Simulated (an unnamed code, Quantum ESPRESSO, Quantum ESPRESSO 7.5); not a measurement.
**The work function of Ir(110), 7 layers, level by level**

Aim: the work function of each face of Ir(110), 7 layers, and how it moves with functional, pseudopotentials and boundary condition.

Program: Quantum ESPRESSO 7.5. Level of theory: plane-wave DFT, PBE, GBRV ultrasoft pseudopotentials (cross-check by the unnamed code with PAW datasets). Results are calculated unless marked as measured.

Experimental background.

“Anisotropic work function of elemental crystals” (2019, arxiv:1902.07811) quotes from earlier work for Ir (clean (110) face, which reconstructs): work function (clean (110) face, which reconstructs) 5.42 eV.

### 1. The structure

The cell holds 7 atoms: 7 Ir. Its edges and angles: a = 3.840 Å, b = 2.715 Å, c = 24.146 Å, α = 90.0°, β = 90.0°, γ = 90.0°. It derives from Ir. Vacuum lies along c.

### 2. Relaxing the ions

The free layers are relaxed; atoms flagged 0 0 0 stay at their bulk places.

File relax.in:

```
&control
  prefix = 'relax'
  outdir = './out'
  pseudo_dir = './pseudo'
  nstep = 40
  forc_conv_thr = 0.001
  calculation = 'relax'
/
&system
  ibrav = 0
  nat = 7
  ntyp = 1
  ecutwfc = 40
  ecutrho = 200
  occupations = 'smearing'
  smearing = 'mv'
  degauss = 0.02
/
&electrons
  conv_thr = 1e-07
  mixing_beta = 0.4
  electron_maxstep = 120
  mixing_mode = 'local-TF'
/
&ions
/
ATOMIC_SPECIES
  Ir  192.2170  ir_pbe_v1.2.uspp.F.UPF
CELL_PARAMETERS angstrom
  3.84000000000000 0.00000000000000 0.00000000000000
  0.00000000000000 2.71529003975634 0.00000000000000
  0.00000000000000 0.00000000000000 24.14587011926903
ATOMIC_POSITIONS crystal
  Ir  0.000000000000 0.000000000000 0.331319598775
  Ir  0.500000000000 0.500000000000 0.387546399184
  Ir  0.000000000000 0.000000000000 0.443773199592 0 0 0
  Ir  0.500000000000 0.500000000000 0.500000000000 0 0 0
  Ir  0.000000000000 0.000000000000 0.556226800408 0 0 0
  Ir  0.500000000000 0.500000000000 0.612453600816
  Ir  0.000000000000 0.000000000000 0.668680401225
K_POINTS automatic
  8 10 1 0 0 0
```

On the command line:

```sh
$ OMP_NUM_THREADS=1 mpirun -n 8 pw.x -nk 4 -in relax.in > relax.out
```

The log of the run:

```text
Program PWSCF v.7.5 starts
[citation notice left out]

     Parallel version (MPI & OpenMP), running on       8 processor cores
     Number of MPI processes:                 8
     Threads/MPI process:                     1

     MPI processes distributed on     1 nodes
[...]
Current dimensions of program PWSCF are:
     Max number of different atomic species (ntypx) = 10
     Max number of k-points (npk) =  40000
     Max angular momentum in pseudopotentials (lmaxx) =  4
     Message from routine setup:
     using ibrav=0 with symmetry is DISCOURAGED, use correct ibrav instead

     K-points division:     npool     =       4
     R & G space division:  proc/nbgrp/npool/nimage =       2
     Subspace diagonalization in iterative solution of the eigenvalue problem:
     a serial algorithm will be used

     Parallelization info
     --------------------
     sticks:   dense  smooth     PW     G-vecs:    dense   smooth      PW
     Min         295     236     73                40557    29032    5035
     Max         296     237     74                40578    29051    5042
     Sum         591     473    147                81135    58083   10077

     Using Slab Decomposition

     bravais-lattice index     =            0
     lattice parameter (alat)  =       7.2565  a.u.
     unit-cell volume          =    1698.9747 (a.u.)^3
     number of atoms/cell      =            7
     number of atomic types    =            1
     number of electrons       =       105.00
     number of Kohn-Sham states=           64
     kinetic-energy cutoff     =      40.0000  Ry
     charge density cutoff     =     200.0000  Ry
     scf convergence threshold =      1.0E-07
     mixing beta               =       0.4000
     number of iterations used =            8  local-TF  mixing
     energy convergence thresh.=      1.0E-04
     force convergence thresh. =      1.0E-03
     Exchange-correlation= SLA  PW   PBE  PBE
                           (   1   4   3   4   0   0   0)
     nstep                     =           40

     celldm(1)=   7.256548  celldm(2)=   0.000000  celldm(3)=   0.000000
     celldm(4)=   0.000000  celldm(5)=   0.000000  celldm(6)=   0.000000

     crystal axes: (cart. coord. in units of alat)
               a(1) = (   1.000000   0.000000   0.000000 )
               a(2) = (   0.000000   0.707107   0.000000 )
               a(3) = (   0.000000   0.000000   6.287987 )

     reciprocal axes: (cart. coord. in units 2 pi/alat)
               b(1) = (  1.000000  0.000000  0.000000 )
               b(2) = (  0.000000  1.414214  0.000000 )
               b(3) = (  0.000000  0.000000  0.159033 )

     PseudoPot. # 1 for Ir read from file:
     ./pseudo/ir_pbe_v1.2.uspp.F.UPF
     Pseudo is Ultrasoft + core correction, Zval = 15.0
     Generated by new atomic code, or converted to UPF format
     Using radial grid of  983 points,  7 beta functions with:
                l(1) =   0
                l(2) =   0
                l(3) =   1
                l(4) =   1
                l(5) =   1
                l(6) =   2
                l(7) =   2
     Q(r) pseudized with  8 coefficients,  rinner =    1.400   1.400   1.400
                                                       1.400   1.400

     atomic species   valence    mass     pseudopotential
     Ir               15.00   192.21700     Ir( 1.00)

      8 Sym. Ops., with inversion, found

   Cartesian axes

     site n.     atom                  positions (alat units)
         1        Ir     tau(   1) = (   0.0000000   0.0000000   2.0833333  )
         2        Ir     tau(   2) = (   0.5000000   0.3535534   2.4368867  )
         3        Ir     tau(   3) = (   0.0000000   0.0000000   2.7904401  )
         4        Ir     tau(   4) = (   0.5000000   0.3535534   3.1439935  )
         5        Ir     tau(   5) = (   0.0000000   0.0000000   3.4975469  )
         6        Ir     tau(   6) = (   0.5000000   0.3535534   3.8511003  )
         7        Ir     tau(   7) = (   0.0000000   0.0000000   4.2046537  )

     number of k points=    30  Marzari-Vanderbilt smearing, width (Ry)=  0.0200
                       cart. coord. in units 2pi/alat
        k(    1) = (   0.0000000   0.0000000   0.0000000), wk =   0.0250000
        k(    2) = (   0.0000000   0.1414214   0.0000000), wk =   0.0500000
        k(    3) = (   0.0000000   0.2828427   0.0000000), wk =   0.0500000
        k(    4) = (   0.0000000   0.4242641   0.0000000), wk =   0.0500000
        k(    5) = (   0.0000000   0.5656854   0.0000000), wk =   0.0500000
        k(    6) = (   0.0000000  -0.7071068   0.0000000), wk =   0.0250000
        k(    7) = (   0.1250000   0.0000000   0.0000000), wk =   0.0500000
        k(    8) = (   0.1250000   0.1414214   0.0000000), wk =   0.1000000
        k(    9) = (   0.1250000   0.2828427   0.0000000), wk =   0.1000000
        k(   10) = (   0.1250000   0.4242641   0.0000000), wk =   0.1000000
[...]
k(   30) = (  -0.5000000  -0.7071068   0.0000000), wk =   0.0250000

     Dense  grid:    81135 G-vectors     FFT dimensions: (  36,  24, 216)

     Smooth grid:    58083 G-vectors     FFT dimensions: (  30,  24, 192)

     Estimated max dynamical RAM per process >     106.11 MB

     Estimated total dynamical RAM >     789.41 MB

     Initial potential from superposition of free atoms

     starting charge     101.4998, renormalised to     105.0000

     negative rho (up, down):  2.581E+00 0.000E+00
     Starting wfcs are   84 randomized atomic wfcs

     total cpu time spent up to now is        1.8 secs

     per-process dynamical memory:    64.6 Mb

     Self-consistent Calculation

     iteration #  1     ecut=    40.00 Ry     beta= 0.40
     Davidson diagonalization with overlap
     ethr =  1.00E-02,  avg # of iterations =  5.2

     negative rho (up, down):  2.300E+00 0.000E+00

     total cpu time spent up to now is        6.3 secs

     total energy              =   -1272.49251172 Ry
     estimated scf accuracy    <      16.40800031 Ry

     iteration #  2     ecut=    40.00 Ry     beta= 0.40
[...]
negative rho (up, down):  2.128E+00 0.000E+00

[...]
total energy              =   -1272.03497151 Ry
     estimated scf accuracy    <       2.74990060 Ry

     iteration #  3     ecut=    40.00 Ry     beta= 0.40
[...]
negative rho (up, down):  2.102E+00 0.000E+00

[...]
total energy              =   -1272.12035603 Ry
     estimated scf accuracy    <       0.29100333 Ry

     iteration #  4     ecut=    40.00 Ry     beta= 0.40
[...]
atom    5 type  1   force =     0.00000000    0.00000000   -0.00818699
     atom    6 type  1   force =     0.00000000    0.00000000    0.01625232
     atom    7 type  1   force =     0.00000000    0.00000000   -0.01426123

     Total force =     0.030578     Total SCF correction =     0.000679
     Energy error            =      4.2E-03 Ry
     Gradient error          =      1.6E-02 Ry/Bohr

     number of scf cycles    =   3
     number of bfgs steps    =   2

     energy             old  =   -1272.1720163626 Ry
     energy             new  =   -1272.1762102887 Ry

     CASE: energy            _new < energy            _old

     new trust radius        =       0.0521112630 bohr
     new conv_thr            =       0.0000000163 Ry

ATOMIC_POSITIONS (crystal)
Ir               0.0000000000        0.0000000000        0.3343694920
Ir               0.5000000000        0.5000000000        0.3844973290
Ir               0.0000000000        0.0000000000        0.4437731996    0   0   0
Ir               0.5000000000        0.5000000000        0.5000000000    0   0   0
Ir               0.0000000000        0.0000000000        0.5562268004    0   0   0
Ir               0.5000000000        0.5000000000        0.6155026710
Ir               0.0000000000        0.0000000000        0.6656305080

[...]
NEW-OLD atomic charge density approx. for the potential

     negative rho (up, down):  2.161E+00 0.000E+00

     total cpu time spent up to now is      137.8 secs

     per-process dynamical memory:    96.0 Mb

     Self-consistent Calculation

     iteration #  1     ecut=    40.00 Ry     beta= 0.40
     Davidson diagonalization with overlap
     ethr =  1.00E-06,  avg # of iterations =  8.3

     negative rho (up, down):  2.160E+00 0.000E+00

     total cpu time spent up to now is      147.4 secs

     total energy              =   -1272.17777655 Ry
     estimated scf accuracy    <       0.00312254 Ry

[...]
iteration # 11     ecut=    40.00 Ry     beta= 0.40
[...]
negative rho (up, down):  2.160E+00 0.000E+00

[...]
End of self-consistent calculation

          k = 0.0000 0.0000 0.0000 (  7239 PWs)   bands (ev):

   -43.1961 -43.1273 -43.0707 -42.9620 -42.9463 -42.8697 -42.7850 -42.7596
   -42.7532 -42.7461 -42.6838 -42.6319 -42.5933 -42.5437 -42.5319 -42.1406
   -42.1405 -42.1098 -42.1006 -42.0734 -42.0734  -3.6472  -2.3581  -0.7588
    -0.6264  -0.0696  -0.0148   0.6519   0.7078   1.4505   1.9481   2.2422
     2.3373   2.6282   2.6429   3.0542   3.1727   3.1910   3.6415   3.6900
     3.7206   3.8066   4.4127   4.5303   4.7579   5.0461   5.2109   5.3843
     5.5553   5.5729   5.7169   5.8980   6.2206   6.6794   7.0797   7.1192
     7.3107   7.4067   7.9009   8.2204   8.9770  10.0102  11.1281  11.2664

          k = 0.0000 0.1414 0.0000 (  7263 PWs)   bands (ev):

   -43.1772 -43.1125 -43.0755 -42.9525 -42.9511 -42.8751 -42.8252 -42.7748
   -42.7581 -42.7531 -42.7142 -42.6464 -42.6107 -42.5743 -42.5536 -42.1442
   -42.1442 -42.1127 -42.1121 -42.1038 -42.0958  -3.3563  -2.0914  -0.5518
    -0.3549   0.1519   0.2048   0.8396   1.0038   1.6283   1.6836   1.9075
     2.2101   2.3603   2.3638   2.6213   3.2082   3.2638   3.4170   3.6142
     3.9592   3.9594   4.4257   4.5993   4.7440   4.9684   5.2216   5.2739
     5.5345   5.6875   6.0163   6.0493   6.2164   6.7217   6.7517   7.1040
     7.1999   7.4307   7.5630   8.1663   9.1157  11.3062  11.3940  11.4786

          k = 0.0000 0.2828 0.0000 (  7248 PWs)   bands (ev):

   -43.1238 -43.0982 -43.0713 -42.9864 -42.9269 -42.9179 -42.9141 -42.8164
   -42.7949 -42.7699 -42.7546 -42.7010 -42.6681 -42.6251 -42.5839 -42.2106
   -42.2099 -42.1542 -42.1542 -42.0915 -42.0847  -2.5504  -1.4172  -0.2130
     0.1605   0.5480   0.7157   0.9723   1.2252   1.2366   1.4085   1.6878
     1.9138   1.9778   2.5307   2.6863   2.9021   3.1672   3.5026   3.7540
     3.9795   3.9937   4.1682   4.5054   4.8614   5.1516   5.2739   5.3777
     5.7819   5.8592   6.1838   6.1882   6.2318   6.6718   6.7367   7.0139
     7.0410   7.7541   8.0268   8.1547   9.5401  11.8039  12.0993  13.1311

          k = 0.0000 0.4243 0.0000 (  7290 PWs)   bands (ev):

   -43.1519 -43.0678 -43.0465 -43.0242 -43.0136 -43.0129 -42.9080 -42.8921
   -42.8138 -42.8091 -42.7623 -42.7440 -42.7238 -42.6406 -42.6351 -42.3232
   -42.3215 -42.1674 -42.1673 -42.0777 -42.0722  -1.4228  -0.7333  -0.3517
     0.2323   0.3373   0.5856   0.6129   1.0139   1.3154   1.3778   1.5480
     1.5910   1.9853   2.5225   2.6582   3.2576   3.5255   3.7383   3.8039
     4.5327   4.5331   4.5664   4.8803   5.1636   5.2492   5.5663   5.7151
     5.8190   6.4010   6.4093   6.6858   6.8891   6.8970   6.9512   7.2352
     7.5850   7.8295   8.2193   8.2247  10.2327  12.4924  12.8952  13.1196

          k = 0.0000 0.5657 0.0000 (  7292 PWs)   bands (ev):

   -43.2153 -43.1434 -43.1120 -43.0982 -43.0293 -42.9668 -42.9565 -42.8526
   -42.8348 -42.7857 -42.7782 -42.7669 -42.7500 -42.7042 -42.6607 -42.4031
   -42.3997 -42.1787 -42.1787 -42.0676 -42.0629  -0.6792  -0.5100  -0.2826
    -0.0987  -0.0372   0.1339   0.5561   0.8168   0.9604   1.4792   1.4850
     1.7972   1.8706   2.1918   2.6553   2.9250   3.1476   3.7936   4.6003
     5.0247   5.0683   5.1649   5.4022   5.9629   6.2095   6.2510   6.5323
     6.5363   6.8320   6.9965   7.2612   7.2808   7.4486   7.7120   8.0106
     8.0527   8.0976   8.1038   8.7758  10.8712  11.3891  12.0170  12.9984

          k = 0.0000-0.7071 0.0000 (  7306 PWs)   bands (ev):

   -43.2431 -43.1685 -43.1564 -43.1147 -43.0887 -42.9299 -42.9291 -42.8387
   -42.8116 -42.7897 -42.7783 -42.7712 -42.7627 -42.7619 -42.6714 -42.4299
   -42.4256 -42.1832 -42.1832 -42.0639 -42.0594  -0.8143  -0.5554  -0.2523
    -0.0783  -0.0262   0.2949   0.3961   0.8112   0.8646   1.3095   1.3511
     1.8972   2.0151   2.1497   2.4345   2.8351   3.0317   3.7988   4.5390
     5.1459   5.4664   5.5884   5.6373   6.1685   6.2629   6.4677   6.6545
     6.9709   7.0934   7.2082   7.4794   7.6136   7.8287   7.9736   8.2286
     9.0894   9.6501   9.7120   9.7723   9.7809   9.9857  10.1142  12.4832

[...]
the Fermi energy is     6.7334 ev

!    total energy              =   -1272.17780344 Ry
     estimated scf accuracy    <          4.1E-10 Ry
     smearing contrib. (-TS)   =      -0.00085652 Ry
     internal energy E=F+TS    =   -1272.17694692 Ry

     The total energy is F=E-TS. E is the sum of the following terms:
     one-electron contribution =  -10520.32576496 Ry
     hartree contribution      =    5290.55608144 Ry
     xc contribution           =    -352.54539907 Ry
     ewald contribution        =    4310.13813567 Ry

     convergence has been achieved in  10 iterations

     negative rho (up, down):  2.158E+00 0.000E+00

     Forces acting on atoms (cartesian axes, Ry/au):

     atom    1 type  1   force =     0.00000000    0.00000000   -0.00295717
     atom    2 type  1   force =     0.00000000    0.00000000   -0.00276698
     atom    3 type  1   force =     0.00000000    0.00000000    0.01584146
     atom    4 type  1   force =     0.00000000    0.00000000    0.00000000
     atom    5 type  1   force =     0.00000000    0.00000000   -0.01584146
     atom    6 type  1   force =     0.00000000    0.00000000    0.00276698
     atom    7 type  1   force =     0.00000000    0.00000000    0.00295717

     Total force =     0.005727     Total SCF correction =     0.000105
     Energy error            =      4.1E-05 Ry
     Gradient error          =      3.0E-03 Ry/Bohr

     number of scf cycles    =   5
     number of bfgs steps    =   4

     energy             old  =   -1272.1777627956 Ry
     energy             new  =   -1272.1778034439 Ry

     CASE: energy            _new < energy            _old

     WARNING: bfgs curvature condition failed, Theta= 0.923
     new trust radius        =       0.0045813262 bohr
     new conv_thr            =       0.0000000010 Ry

ATOMIC_POSITIONS (crystal)
Ir
```

The job ended after 5.7 min (8 MPI ranks of Arm Neoverse V2, shared host; peak memory 1.2 GiB; 46 min of CPU time).

The steps of the relaxation:

```
step  energy less that of the first step (eV)  largest force (eV/Å)
   1                                   0.0000                1.1090
   2                                  -0.0821                0.7691
   3                                  -0.1391                0.4179
   4                                  -0.1602                0.0844
   5                                  -0.1608                0.0760
   6                                  -0.1614                0.0619
   7                                  -0.1620                0.0429
   8                                  -0.1625                0.0156
```

The atoms that moved most (Å):

```
atom     dx     dy      dz  length
 Ir6  0.000  0.000   0.087   0.087
 Ir2  0.000  0.000  -0.087   0.087
 Ir7  0.000  0.000  -0.065   0.065
 Ir1  0.000  0.000   0.065   0.065
```

The relaxation lowers the energy by 23 meV an atom. On the free atoms the largest force ends at 0.016 eV/Å.

Read from the output:

```
free energy  : -17308.8625 eV
Fermi energy : 6.730 eV
```

(Part 1 of 6 ends here.)

[Logs are printed without paths, hosts, clocks, repeated set-up lines and the standing remarks that a program may print on its own settings, such as how far it seeks lower states.]

[Hosts, paths, dates, database ids (printed as entryN), source tags and the programs' standing remarks are cut or masked in the printed files.]

[Maps of the electrostatic potential energy from the unnamed code leave out the sawtooth potential of an applied field or a dipole correction, so their vacuum need not be flat; planar profiles and work functions include it.]
